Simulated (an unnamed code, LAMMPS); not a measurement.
## Molecular dynamics of glassy 71SiO2-12Al2O3-8ZnO-8Li2O (mol %) (152 atoms)

Aim: follow glassy 71SiO2-12Al2O3-8ZnO-8Li2O (mol %) (152 atoms) for a short time with forces from DFT, then look at structure and electrons in the last frame.

Main program and level: unnamed code; Kohn-Sham DFT, PBE, PAW (set soft_2), plane waves.

### Step 1. Set-up

The cell holds 152 atoms: 34 Si, 12 Al, 4 Zn, 8 Li and 94 O. Cell: a = 12.466 Å, b = 12.466 Å, c = 12.466 Å, α = 90.0°, β = 90.0°, γ = 90.0°. 152 atoms (34 Si, 12 Al, 4 Zn, 8 Li, 94 O) placed at random at 2.52 g/cm³, melted at 4000 K for 10 ps at fixed volume with the Morse and Coulomb pair potential with partial charges (Pedone, Malavasi, Menziani, Cormack and Segre, J. Phys. Chem. B 110, 11780 (2006)). Quenched from 4000 K to 300 K at 50 K/ps and fixed volume, held 10 ps at zero pressure.

Before any run, some limits are plain. The quench rate of 50 K/ps is many orders above laboratory rates, so the cell is likely richer in defects and strain than a real sample. The starting topology of bonds comes from the classical model. Sampling is at Γ alone, for a cell whose shortest periodic width is 12 Å.

### Step 2. Making the structure

A classical potential supplies the starting structure, since it reaches far longer times than DFT.

This step: classical MD, Morse and Coulomb pair potential with partial charges (Pedone, Malavasi, Menziani, Cormack and Segre, J. Phys. Chem. B 110, 11780 (2006)) (LAMMPS 22 Jul 2025 - Update 4).

in.lmp

```
# melt-quench of Si34Al12Zn4Li8O94
units metal
atom_style charge
boundary p p p
region box block 0 12.6878 0 12.6878 0 12.6878
create_box 5 box
mass 1 28.0850   # Si
mass 2 26.9815   # Al
mass 3 65.3800   # Zn
mass 4 6.9400   # Li
mass 5 15.9990   # O
create_atoms 1 random 34 452409 NULL overlap 1.5 maxtry 2000
create_atoms 2 random 12 452416 NULL overlap 1.5 maxtry 2000
create_atoms 3 random 4 452423 NULL overlap 1.5 maxtry 2000
create_atoms 4 random 8 452430 NULL overlap 1.5 maxtry 2000
create_atoms 5 random 94 452437 NULL overlap 1.5 maxtry 2000
pair_style hybrid/overlay pedone 5.5 coul/long 8.0
pair_coeff * * coul/long
pair_coeff 1 5 pedone 0.340554 2.006700 2.100000 1   # Si-O
pair_coeff 2 5 pedone 0.361581 1.900442 2.164818 0.9   # Al-O
pair_coeff 3 5 pedone 0.001221 3.150679 2.851850 1   # Zn-O
pair_coeff 4 5 pedone 0.001114 3.429506 2.681360 1   # Li-O
pair_coeff 5 5 pedone 0.042395 1.379316 3.618701 22   # O-O
set type 1 charge 2.4
set type 2 charge 1.8
set type 3 charge 1.2
set type 4 charge 0.6
set type 5 charge -1.2
kspace_style pppm 1.0e-4
neigh_modify delay 0 every 1 check yes
thermo_style custom step time temp pe press density
thermo_modify norm yes
timestep 0.002
thermo 100
# [... 15 lines left out ...]
fix md all nvt temp 4000 300 0.2
run 37000 post no
unfix md
thermo 1666
fix md all npt temp 300 300 0.2 iso 0 0 2
run 5000 post no
unfix md
write_dump all custom glass.dump id type xs ys zs modify sort id
```

Run with:

```
> lmp -in in.lmp -log none -nocite
```

Numbers of over 12 decimals in the logs are rounded to 6 here.

The program printed:

```text
LAMMPS (22 Jul 2025 - Update 4)
Created orthogonal box = (0 0 0) to (12.6878 12.6878 12.6878)
Created 34 atoms
Created 12 atoms
Created 4 atoms
Created 8 atoms
Created 94 atoms
PPPM initialization ...
  G vector (1/distance) = 0.38888846
  grid = 15 15 15
  estimated relative force accuracy = 4.2506154e-05
   Step          Time           Temp          PotEng         Press         Density
         0   0              0             -1.2366501      637626.57      2.5199835
       100   0.2            0             -15.151853     -45184.168      2.5199835
       101   0.202          0             -15.153368     -45227.62       2.5199835
Minimization stats:
  Stopping criterion = energy tolerance
  Energy initial, next-to-last, final =
     -1.23665010711966  -15.1518530771709  -15.1533678152149
  Force two-norm initial, final = 396.3077 2.9829989
  Iterations, force evaluations = 101 129
[... 7 lines left out ...]
      1666   3.332          3967.2914     -14.577348      13343.706      2.5199835
      2499   4.998          3799.7689     -14.65239      -16255.082      2.5199835
      3332   6.664          3826.5238     -14.628586      32359.404      2.5199835
      4165   8.33           4014.4579     -14.57473       4544.716       2.5199835
      4998   9.996          3804.7193     -14.613228     -2584.0569      2.5199835
[... 2 lines left out ...]
   Step          Time           Temp          PotEng         Press         Density
[... 12 lines left out ...]
   Step          Time           Temp          PotEng         Press         Density
[... 1 line left out ...]
     43316   86.632         284.95793     -15.318761     -2776.7887      2.6309002
     44982   89.964         341.11108     -15.324728      8198.49        2.6523651
     46648   93.296         305.808       -15.320498      10900.447      2.6757145
     48000   96             291.93568     -15.320298      4878.9232      2.656601
```

### Step 3. Dynamics started at 400 K

A Nosé–Hoover thermostat steers the temperature while disturbing the dynamics little. The time step is 1.0 fs.

input.yaml

```yaml
crystal:
  lattice:
    - [12.46647, 0.0, 0.0]
    - [0.0, 12.46647, 0.0]
    - [0.0, 0.0, 12.46647]
  atoms:
    - { symbol: Si, position: [0.59564, 0.83334, 0.23695] }
    - { symbol: Si, position: [0.45562, 0.1047, 0.00384] }
    - { symbol: Si, position: [0.1294, 0.05077, 0.89526] }
    - { symbol: Si, position: [0.52578, 0.50307, 0.99911] }
    - { symbol: Si, position: [0.90754, 0.6782, 0.25871] }
    - { symbol: Si, position: [0.38939, 0.56257, 0.41488] }
    - { symbol: Si, position: [0.01533, 0.98766, 0.68084] }
    - { symbol: Si, position: [0.208, 0.64593, 0.78384] }
    - { symbol: Si, position: [0.45466, 0.28548, 0.74982] }
    - { symbol: Si, position: [0.37858, 0.95962, 0.25672] }
    - { symbol: Si, position: [0.71255, 0.26892, 0.80858] }
    - { symbol: Si, position: [0.37771, 0.51166, 0.65589] }
    - { symbol: Si, position: [0.6469, 0.53713, 0.39669] }
    - { symbol: Si, position: [0.87171, 0.89864, 0.3853] }
    - { symbol: Si, position: [0.4246, 0.8647, 0.97773] }
    - { symbol: Si, position: [0.76124, 0.89801, 0.07156] }
    - { symbol: Si, position: [0.1358, 0.36187, 0.07579] }
    - { symbol: Si, position: [0.63548, 0.78476, 0.90381] }
    - { symbol: Si, position: [0.19346, 0.17931, 0.44471] }
    - { symbol: Si, position: [0.31798, 0.6594, 0.01647] }
    - { symbol: Si, position: [0.82273, 0.35837, 0.35857] }
    - { symbol: Si, position: [0.88291, 0.77347, 0.6961] }
    - { symbol: Si, position: [0.03624, 0.37262, 0.4793] }
    - { symbol: Si, position: [0.3117, 0.81252, 0.44791] }
    - { symbol: Si, position: [0.4138, 0.14939, 0.54532] }
    - { symbol: Si, position: [0.97945, 0.63343, 0.87632] }
    - { symbol: Si, position: [0.67983, 0.61185, 0.16434] }
    - { symbol: Si, position: [0.11155, 0.9492, 0.46388] }
    - { symbol: Si, position: [0.22997, 0.27762, 0.84158] }
    - { symbol: Si, position: [0.8787, 0.41355, 0.89024] }
    - { symbol: Si, position: [0.49802, 0.16668, 0.32489] }
    - { symbol: Si, position: [0.42883, 0.00606, 0.78003] }
    [... 114 atom lines left out ...]
    - { symbol: O, position: [0.07843, 0.58334, 0.79585] }
    - { symbol: O, position: [0.51885, 0.54141, 0.42129] }
    - { symbol: O, position: [0.82368, 0.00204, 0.3402] }
    - { symbol: O, position: [0.96808, 0.38376, 0.80476] }
    - { symbol: O, position: [0.23397, 0.62991, 0.10243] }
    - { symbol: O, position: [0.75458, 0.11735, 0.51481] }
kpoints:
  mp_grid: { grid: [1, 1, 1] }
hamiltonian:
  xc: pbe
scf:
  occupations: { method: fixed }
output:
  forces: true
  stress: true
md:
  timestep: 1.0
  n_steps: 84
  ensemble: nvt_nose_hoover
  temperature: 400
  initial_velocities: maxwell_boltzmann
  seed: 3435
```

Run with:

```
> dft run input.yaml --threads 4 --pin off --max-ram 8192MiB --backend cpu --events-out ev --progress --plain --runs-dir out
```

The program printed:

```text
Warning: md: disabling space-group detection — thermal motion breaks the input geometry's symmetry, so no spatial operation reduces the k-mesh or symmetrises the density; time reversal is kept, so that k and −k are solved as one point where they differ and the mesh holds both, and exact exchange and, on two spinor components, a DFT+U term hold to it where the run has them: [...]
Warning: output.stress: scf.convergence.dr2_threshold = 1e-7 eV (the SCF's general default) is looser than the 1.08e-8 eV advised for a printed stress (1e-10 eV for each atom of the cell: 152, of which 108 are counted). What an SCF threshold leaves in a stress goes as its square root, and in the free energy as the threshold itself, and one threshold admits the most on a small cell: [...]
Engine: dft, x86_64-unknown-linux-gnu
Pseudopotentials: kind: paw
Pseudopotential: Si, paw, valence charge 4, recommended cutoff 420 eV (normal), Si.paw
Pseudopotential: Al, paw, valence charge 3, recommended cutoff 420 eV (normal), Al.paw
Pseudopotential: Zn, paw, valence charge 12, recommended cutoff 420 eV (normal), Zn.paw
Pseudopotential: Li, paw, valence charge 3, recommended cutoff 420 eV (normal), Li.paw
Pseudopotential: O, paw, valence charge 6, recommended cutoff 420 eV (normal), O.paw
[... 5 lines on functional and potentials left out ...]
Crystal: 152 atoms, lattice volume = 1937.450 Å³
Basis set: ecut = 420 eV, 37705 PW (Γ), exchange–correlation on 180×180×180 points (8 copies of the dense FFT grid, shifted against one another)
Bands: 556, of which v1, the nominal top of the filled ones, is band 404 counted from 1 (403 counted from 0)
Symmetry: 1 space group operations
k-points: 1
[... 11 lines on functional and potentials left out ...]
Initial density: superposition of atomic densities (neutral atoms: chi_scale 0, normalization atom), corrected by the library's trained network
Initial wavefunctions: pseudopotential atomic-orbital guess
Functional: x = pbe(κ = 0.804, μ = 0.219515), c = pbe(β = 0.066725)
SCF iter   1: F=—  HF=-96474.229830 eV  |F-HF|=—  |Δ(HF+E_count)|=         —  Δρ=2.11e-3  dr2=1.15e-1  ethr=1.77e-3  ⟨swp⟩=5.0  Hψ=1919  notcnv=0  defer=150
preconditioner: auto → Resta (q_TF=auto, 2.358 Å⁻¹)  ε∞=3.2  [insulator: Δε(μ)=3.474 eV  Ē_g=16.062 eV  n_scr=436 (ndim 8)  ℏωp=23.7 eV  f_vac=0.146  ε∞_Penn≈3.2]
SCF iter   2: F=—  HF=-96474.233190 eV  |F-HF|=—  |Δ(HF+E_count)|=   3.36e-3  Δρ=1.13e-3  dr2=2.93e-2  ethr=1.43e-5  ⟨swp⟩=2.0  Hψ=866  notcnv=0  defer=150
SCF iter   3: F=—  HF=-96474.237196 eV  |F-HF|=—  |Δ(HF+E_count)|=   4.01e-3  Δρ=5.14e-4  dr2=7.51e-3  ethr=3.63e-6  ⟨swp⟩=2.0  Hψ=731  notcnv=0  defer=125
automatic band count: iteration 3 solves 531 bands in place of 556: the levels show a gap, and the empty bands left out lie too high to hold charge; the band table lists the bands solved (type scf.n_extra_bands for more)
SCF iter   4: F=—  HF=-96474.236780 eV  |F-HF|=—  |Δ(HF+E_count)|=   4.16e-4  Δρ=1.54e-4  dr2=5.79e-4  ethr=9.30e-7  ⟨swp⟩=2.0  Hψ=742  notcnv=0  defer=125
SCF iter   5: F=—  HF=-96474.236903 eV  |F-HF|=—  |Δ(HF+E_count)|=   1.23e-4  Δρ=1.05e-4  dr2=1.74e-4  ethr=7.17e-8  ⟨swp⟩=2.0  Hψ=742  notcnv=0  defer=125
SCF iter   6: F=—  HF=-96474.236887 eV  |F-HF|=—  |Δ(HF+E_count)|=   1.59e-5  Δρ=3.21e-5  dr2=1.77e-5  ethr=2.15e-8  ⟨swp⟩=2.0  Hψ=742  notcnv=0  defer=124
SCF iter   7: F=—  HF=-96474.241707 eV  |F-HF|=—  |Δ(HF+E_count)|=   4.82e-3  Δρ=1.51e-5  dr2=3.97e-6  ethr=2.18e-9  ⟨swp⟩=2.0  Hψ=935  notcnv=0  defer=123
SCF iter   8: F=—  HF=-96474.241709 eV  |F-HF|=—  |Δ(HF+E_count)|=   1.65e-6  Δρ=6.62e-6  dr2=8.30e-7  ethr=4.91e-10  ⟨swp⟩=2.0  Hψ=740  notcnv=0  defer=123
SCF iter   9: F=—  HF=-96474.241709 eV  |F-HF|=—  |Δ(HF+E_count)|=   6.42e-7  Δρ=2.23e-6  dr2=1.08e-7  ethr=1.03e-10  ⟨swp⟩=2.0  Hψ=730  notcnv=0  defer=123
SCF iter  10: F=-96474.241709 eV  HF=-96474.241709 eV  |F-HF|=4.80e-9  |Δ(HF+E_count)|=   7.81e-8  Δρ=1.10e-6  dr2=2.02e-8  ethr=1.24e-11  ⟨swp⟩=4.0  Hψ=1571  notcnv=0
SCF 1 converged in 10 iterations: F = -96474.241709 eV  dr2 = 2.02e-8
  greatest PAW one-centre occupation: 1.000 electrons in one spin orbital (limit 2), on the Li atom at site 51 (counted from 0), in its partial waves of l = 0
md step     0: t =     0.00 fs  T =   400.0 K  F+E_penalty+E_count = -96474.24170946 eV  E_kin = 7.807304 eV  conserved = -96466.43440553 eV  P_inst = 7.6511 GPa  (10 SCF iters)
[... from here on, the SCF cycles and remarks between the steps are left out ...]
md step     1: t =     1.00 fs  T =   409.8 K  F+E_penalty+E_count = -96474.43463281 eV  E_kin = 7.998397 eV  conserved = -96466.43623124 eV  P_inst = 7.5883 GPa  (8 SCF iters)
md step     2: t =     2.00 fs  T =   429.1 K  F+E_penalty+E_count = -96474.81412504 eV  E_kin = 8.374614 eV  conserved = -96466.43945535 eV  P_inst = 7.4481 GPa  (8 SCF iters)
md step     3: t =     3.00 fs  T =   455.2 K  F+E_penalty+E_count = -96475.32839320 eV  E_kin = 8.884717 eV  conserved = -96466.44343800 eV  P_inst = 7.2385 GPa  (9 SCF iters)
md step     4: t =     4.00 fs  T =   484.9 K  F+E_penalty+E_count = -96475.91315370 eV  E_kin = 9.464974 eV  conserved = -96466.44748991 eV  P_inst = 6.9701 GPa  (9 SCF iters)
[...]
md step    10: t =    10.00 fs  T =   593.8 K  F+E_penalty+E_count = -96478.06219581 eV  E_kin = 11.590182 eV  conserved = -96466.45303216 eV  P_inst = 4.7127 GPa  (9 SCF iters)
md step    11: t =    11.00 fs  T =   592.5 K  F+E_penalty+E_count = -96478.04226054 eV  E_kin = 11.565344 eV  conserved = -96466.45117253 eV  P_inst = 4.2931 GPa  (4 SCF iters)
md step    12: t =    12.00 fs  T =   587.8 K  F+E_penalty+E_count = -96477.95635489 eV  E_kin = 11.473466 eV  conserved = -96466.44930408 eV  P_inst = 3.8696 GPa  (4 SCF iters)
md step    13: t =    13.00 fs  T =   581.2 K  F+E_penalty+E_count = -96477.83333327 eV  E_kin = 11.343193 eV  conserved = -96466.44771208 eV  P_inst = 3.4438 GPa  (4 SCF iters)
md step    14: t =    14.00 fs  T =   573.8 K  F+E_penalty+E_count = -96477.69784085 eV  E_kin = 11.199072 eV  conserved = -96466.44657353 eV  P_inst = 3.0185 GPa  (3 SCF iters)
md step    15: t =    15.00 fs  T =   566.6 K  F+E_penalty+E_count = -96477.56728106 eV  E_kin = 11.058501 eV  conserved = -96466.44596271 eV  P_inst = 2.5974 GPa  (3 SCF iters)
md step    16: t =    16.00 fs  T =   560.0 K  F+E_penalty+E_count = -96477.45059053 eV  E_kin = 10.930502 eV  conserved = -96466.44584870 eV  P_inst = 2.1859 GPa  (4 SCF iters)
md step    17: t =    17.00 fs  T =   554.1 K  F+E_penalty+E_count = -96477.34859198 eV  E_kin = 10.816039 eV  conserved = -96466.44613244 eV  P_inst = 1.7901 GPa  (3 SCF iters)
md step    18: t =    18.00 fs  T =   548.7 K  F+E_penalty+E_count = -96477.25543519 eV  E_kin = 10.709422 eV  conserved = -96466.44669474 eV  P_inst = 1.4171 GPa  (4 SCF iters)
md step    19: t =    19.00 fs  T =   543.1 K  F+E_penalty+E_count = -96477.16062699 eV  E_kin = 10.600331 eV  conserved = -96466.44740297 eV  P_inst = 1.0743 GPa  (4 SCF iters)
md step    20: t =    20.00 fs  T =   536.7 K  F+E_penalty+E_count = -96477.05134140 eV  E_kin = 10.476149 eV  conserved = -96466.44810714 eV  P_inst = 0.7683 GPa  (9 SCF iters)
md step    21: t =    21.00 fs  T =   529.0 K  F+E_penalty+E_count = -96476.91495194 eV  E_kin = 10.324496 eV  conserved = -96466.44864416 eV  P_inst = 0.5047 GPa  (4 SCF iters)
md step    22: t =    22.00 fs  T =   519.3 K  F+E_penalty+E_count = -96476.74173037 eV  E_kin = 10.135913 eV  conserved = -96466.44885144 eV  P_inst = 0.2875 GPa  (4 SCF iters)
md step    23: t =    23.00 fs  T =   507.5 K  F+E_penalty+E_count = -96476.52748621 eV  E_kin = 9.906480 eV  conserved = -96466.44859189 eV  P_inst = 0.1181 GPa  (4 SCF iters)
[...]
md step    77: t =    77.00 fs  T =   507.8 K  F+E_penalty+E_count = -96477.73048669 eV  E_kin = 9.911654 eV  conserved = -96466.44991993 eV  P_inst = 2.7895 GPa  (4 SCF iters)
md step    78: t =    78.00 fs  T =   501.3 K  F+E_penalty+E_count = -96477.62701162 eV  E_kin = 9.783844 eV  conserved = -96466.44913683 eV  P_inst = 2.6566 GPa  (4 SCF iters)
md step    79: t =    79.00 fs  T =   494.1 K  F+E_penalty+E_count = -96477.51118826 eV  E_kin = 9.644272 eV  conserved = -96466.44832384 eV  P_inst = 2.5379 GPa  (3 SCF iters)
md step    80: t =    80.00 fs  T =   487.0 K  F+E_penalty+E_count = -96477.39572296 eV  E_kin = 9.505516 eV  conserved = -96466.44765508 eV  P_inst = 2.4352 GPa  (9 SCF iters)
md step    81: t =    81.00 fs  T =   480.5 K  F+E_penalty+E_count = -96477.29121901 eV  E_kin = 9.378071 eV  conserved = -96466.44725371 eV  P_inst = 2.3495 GPa  (4 SCF iters)
md step    82: t =    82.00 fs  T =   474.9 K  F+E_penalty+E_count = -96477.20430736 eV  E_kin = 9.268515 eV  conserved = -96466.44716036 eV  P_inst = 2.2817 GPa  (4 SCF iters)
md step    83: t =    83.00 fs  T =   470.3 K  F+E_penalty+E_count = -96477.13706820 eV  E_kin = 9.178954 eV  conserved = -96466.44731909 eV  P_inst = 2.2320 GPa  (4 SCF iters)
md step    84: t =    84.00 fs  T =   466.6 K  F+E_penalty+E_count = -96477.08790022 eV  E_kin = 9.107891 eV  conserved = -96466.44759143 eV  P_inst = 2.2003 GPa  (9 SCF iters)
SCF converged after 9 iterations
Free energy (F): -96477.087900 eV
Harris-Foulkes:  -96477.087900 eV  (|F-HF|=1.15e-8)
Internal energy: -96477.087900 eV  (E = F + TS)
E sigma→0 (E₀):  -96477.087900 eV
Fermi energy:    3.386942 eV
--- Per-component energies (eV) ---
  E_band       = -3612.290313
  E_kinetic    = 19265.468252
  E_local      = -58997.245582  (includes V_loc(G=0)·N_el)
  E_nonlocal   = 7655.549207
  E_hartree    = 22478.330116
  E_xc         = -9993.307348
  E_vxc        = -11199.243721  (∫ρ·V_xc dr)
  E_paw        = -45477.249424  (= ΣΔE_a)
  E_vpaw       = -5293.714667  (= ΣTr[D̂ρ^β])
  E_aug_tail   = 0.237321  (compensation charges beyond the density's cutoff)
  E_ewald      = -31408.870442
  E_smearing   = -0.000000  (= −TS)
  E_closure    = 0.000000  (closes the sum)
  Σ components = -96477.087900   (vs F -96477.087900, Δ=0.00e0)
--- Forces (eV/Å), atoms counted from 1 ---
  atom   1  Si     2.06270261     1.87457252    -0.95089111
  atom   2  Si     0.13323017     0.72085696     2.24323747
  atom   3  Si     1.08366988     0.68545745    -1.21384990
  atom   4  Si    -0.04553243    -1.82822279    -0.00166821
  atom   5  Si     1.79888197    -2.34684009     0.63589659
  atom   6  Si    -0.85734843    -1.38311633    -0.04582062
  atom   7  Si     0.04256138    -1.30845063    -2.55781148
  atom   8  Si    -0.40918636     3.22043700    -0.03334240
  atom   9  Si     2.04965993    -0.45071444    -0.48093403
  atom  10  Si    -1.12892818     0.70114063     0.03126244
  atom  11  Si    -0.68193686    -1.80681697     0.90117144
  atom  12  Si     0.72691050    -0.67555151     0.21383994
  atom  13  Si     1.07614233    -1.65246908    -0.65616014
  atom  14  Si    -1.48473992     2.37585991    -0.29202594
[...]
atom 151  O      1.82678322     0.55255127     0.29500639
  atom 152  O      0.01957756    -0.27703185     0.61082167
  max |Σ_I F_I| component: 6.13e-5 eV/Å
--- Stress (GPa, compression-positive) ---
        0.714426       1.183373      -0.310298
        1.183379       0.463927      -0.406323
       -0.310302      -0.406329       3.906299
  P = ⅓ Tr σ = 1.6949 GPa (16.949 kbar)
--- MD trajectory: 84 steps, t = 0.0 → 84.0 fs ---
  final state: T = 466.6 K   F+E_penalty+E_count = -96477.08790022 eV   E_kin = 9.107891 eV
  conserved energy: peak-to-peak 2.089e-2 eV (1.374e-4 eV/atom) over 84.0 fs
```

Wall time 35 min (4 threads of Intel Xeon Platinum 8488C (Sapphire Rapids), shared host); peak memory 3.1 GiB.

The program notes that the SCF threshold is loose for the stress and it switched symmetry off.

The trajectory, sampled:

| time (fs) | T (K) | potential (meV/atom) | conserved (meV/atom) |
| --- | --- | --- | --- |
| 0.0 | 400 | 0.0 | 0.00 |
| 6.0 | 542 | -18.4 | -0.13 |
| 11.0 | 593 | -25.0 | -0.11 |
| 17.0 | 554 | -20.4 | -0.08 |
| 22.0 | 519 | -16.4 | -0.10 |
| 28.0 | 438 | -6.6 | -0.04 |
| 34.0 | 463 | -10.4 | -0.07 |
| 39.0 | 510 | -17.1 | -0.10 |
| 45.0 | 500 | -16.7 | -0.08 |
| 50.0 | 489 | -16.0 | -0.08 |
| 56.0 | 498 | -18.0 | -0.08 |
| 62.0 | 519 | -21.8 | -0.10 |
| 67.0 | 507 | -21.1 | -0.08 |
| 73.0 | 518 | -23.6 | -0.10 |
| 78.0 | 501 | -22.3 | -0.10 |
| 84.0 | 467 | -18.7 | -0.09 |

Mean square displacement from the first frame to the last: Si 0.038 Å², Al 0.063 Å², Zn 0.087 Å², Li 0.45 Å², O 0.076 Å².

[end of part 1 of 3]

[Logs are printed without paths, hosts, clocks, repeated set-up lines and the standing remarks that a program may print on its own settings, such as how far it seeks lower states.]

[Hosts, paths, dates, database ids (printed as entryN), source tags and the programs' standing remarks are cut or masked in the printed files.]
